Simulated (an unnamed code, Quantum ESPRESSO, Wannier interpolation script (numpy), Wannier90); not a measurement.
**CdAg: intrinsic spin Hall effect**

Wanted: a Wannier model of CdAg with spin–orbit coupling and its spin Hall conductivity.

Method: PBE, plane waves, spinors with spin–orbit coupling; Wannier interpolation on the unnamed code's states.

This is a report of a sequence of runs, with most program output left out.

## (1) Set-up

It takes space group R-3m (No. 166, trigonal). The conventional cell has a = 3.021 Å, b = 3.021 Å, c = 14.350 Å, α = 90.00°, β = 90.00°, γ = 120.00°. Nearest to Cd lie 6 Ag at 2.96 Å and 6 Cd at 3.02 Å. Nearest to Ag lie 6 Cd at 2.96 Å and 6 Ag at 3.02 Å. Farther neighbours are not listed.

The cell is taken from the Materials Project. The cell comes from a database of computed structures and need not be a phase that has been made.

## (2) SCF on spinors

A spin Hall current needs spin–orbit coupling here, so the states are spinors from the start. The run fixes the density and the energy scale for the windows of the Wannier step. A path through the zone is solved too, as a test for the model.

The input, input.yaml:

```yaml
crystal:
  lattice:
    - [1.5107047226, 0.8722057783, 4.7833891744]
    - [-1.5107047226, 0.8722057783, 4.7833891744]
    - [0.0, -1.7444115566, 4.7833891744]
  atoms:
    - { symbol: Cd, position: [0.5, 0.5, 0.5] }
    - { symbol: Ag, position: [0.0, 0.0, 0.0] }
kpoints:
  mp_grid: { grid: [8, 8, 8] }
  band_path:
    path:
      - [0.0, 0.0, 0.0]
      - [0.5, 0.5, 0.5]
      - [0.811167951, 0.188832049, 0.5]
      - [0.5, -0.188832049, 0.188832049]
      - [0.5, 0.0, 0.0]
      - [0.0, 0.0, 0.0]
    npoints: 15
scf:
  occupations: { method: fermi_dirac, width: 0.05 }
  n_extra_bands: 15
  max_iter: 120
  lower_state_search: "off"
hamiltonian:
  xc: pbe
  pseudopotentials: { kind: paw_fr, paw: { folder: soft_1 } }
magnetization:
  noncollinear: true
  spin_orbit: true
output:
  write_bands: true
  eigenvalues: true
checkpoint:
  write: ck
```

The run is started by

```sh
$ dft run input.yaml --threads 4 --pin off --max-ram 9216MiB --backend cpu --events-out ev --progress --plain --runs-dir out
```

The job ended after 12 s (4 threads of Arm Neoverse V1, shared host; peak memory 0.61 GiB; 45 s of CPU time).

This step gave:

```yaml
fermi_energy: 16.30 eV
```

The run, held to time reversal, converged; its Fermi energy lies at 16.30 eV on this program's zero.

## (3) Wannier functions

Hall sums need up to millions of k-points, far too many to solve directly. Wannier functions carry the Hamiltonian from a coarse mesh to any point. States in the frozen window are kept exactly on the mesh, and the wide outer window gives the s and p orbitals states to project on.

Trial orbitals: Cd 5s, Cd 5p, Cd 4d, Ag 5s, Ag 5p and Ag 4d (36 spinor functions). The windows are counted from the Fermi energy of the run before: outer to 35.0 eV above it, frozen to 3.0 eV.

input.yaml, the sections that differ from step 2:

```yaml
kpoints:
  mp_grid: { grid: [8, 8, 8] }
checkpoint:
  read: ck
output:
  wannier:
    kmesh: [5, 5, 5]
    projections:
      - { species: Cd, l: s, shell: 5 }
      - { species: Cd, l: p, shell: 5 }
      - { species: Cd, l: d, shell: 4 }
      - { species: Ag, l: s, shell: 5 }
      - { species: Ag, l: p, shell: 5 }
      - { species: Ag, l: d, shell: 4 }
    seedname: w
    disentanglement: { window: [6.19, 51.35], frozen_window: [6.19, 19.3] }
# crystal, scf, hamiltonian, magnetization: as in step 2
```

It took 32 s on 4 threads; peak memory 1.1 GiB; 1.7 min of CPU time.

The run wrote the overlaps, projections and energies for the next step.

## (4) Berry-phase sums

The spin Berry curvature peaks sharply where spin–orbit coupling splits states near the Fermi energy, so the sum is repeated on finer meshes, and a temperature smooths the occupation step.

A script picks the subspace from the projections, lowers the spread by a short descent, and takes spin and orbital operators from the orthonormalised projections. Pairs of states closer than 0.02 eV are damped in the spin and orbital sums (the key broadening serves the optics alone). Meshes are rounded to multiples of the Wannier mesh, and the results are averaged over the point group, which imposes its zeros and equalities. The tops of the windows are set anew from the energies on the Wannier mesh. The key l_leaves_out drops the listed p shells from the orbital operator. 

The input, berry.in:

```
seed = w
model = projections
fermi_energy = 16.30063
temperature = 300
threads = 4
electrons = 23
meshes = 20 20 20  45 45 45  70 70 70
reduce_mesh = true
outer_window = 6.19 49.81
frozen_window = 6.19 19.30
subspace_iterations = 15
spread_steps = 150
start = atomic
l_leaves_out = 2 5  # p shells of the metals
broadening = 0.05
bands_file = bands.tsv
path = 0 0 0  0.5 0.5 0.5  0.81116795 0.18883205 0.5  0.5 -0.18883205 0.18883205  0.5 0 -0  0 0 0
check_window = 1.5
```

The run is started by

```sh
$ python berry.py berry.in
```

It took 1.8 min on 4 threads; peak memory 0.63 GiB.

The model misses the run's bands near the Fermi energy by more than 50 meV r.m.s. or 400 meV, so its sums are not taken as properties.

This step gave:

```yaml
least_singular_value_of_the_projections: 0.1101
miss_along_the_path_near_the_fermi_energy_r_m_s: 0.08938 eV
miss_along_the_path_near_the_fermi_energy_largest: 0.1736 eV
```

## (5) What came out

```
Hall conductivities : none obtained
```

What this shows: No Hall value is taken from this chain: the model missed its limits, as told above.

[Logs and program files are shortened in this print: banners, set-up blocks, solver, clock and traceback lines can be left out without a mark of their own.]

[Logs are printed without paths, hosts, clocks, repeated set-up lines and the standing remarks that a program may print on its own settings, such as how far it seeks lower states.]

[Hosts, paths, dates, database ids (printed as entryN), source tags and the programs' standing remarks are cut or masked in the printed files.]

[Where a cell is said to come from a database of computed structures, the database is the Materials Project.]

[Lattice constants of own cells that a recipe calls measured were typed without a cited source.]

[This study's Quantum ESPRESSO runs used version 7.5.]
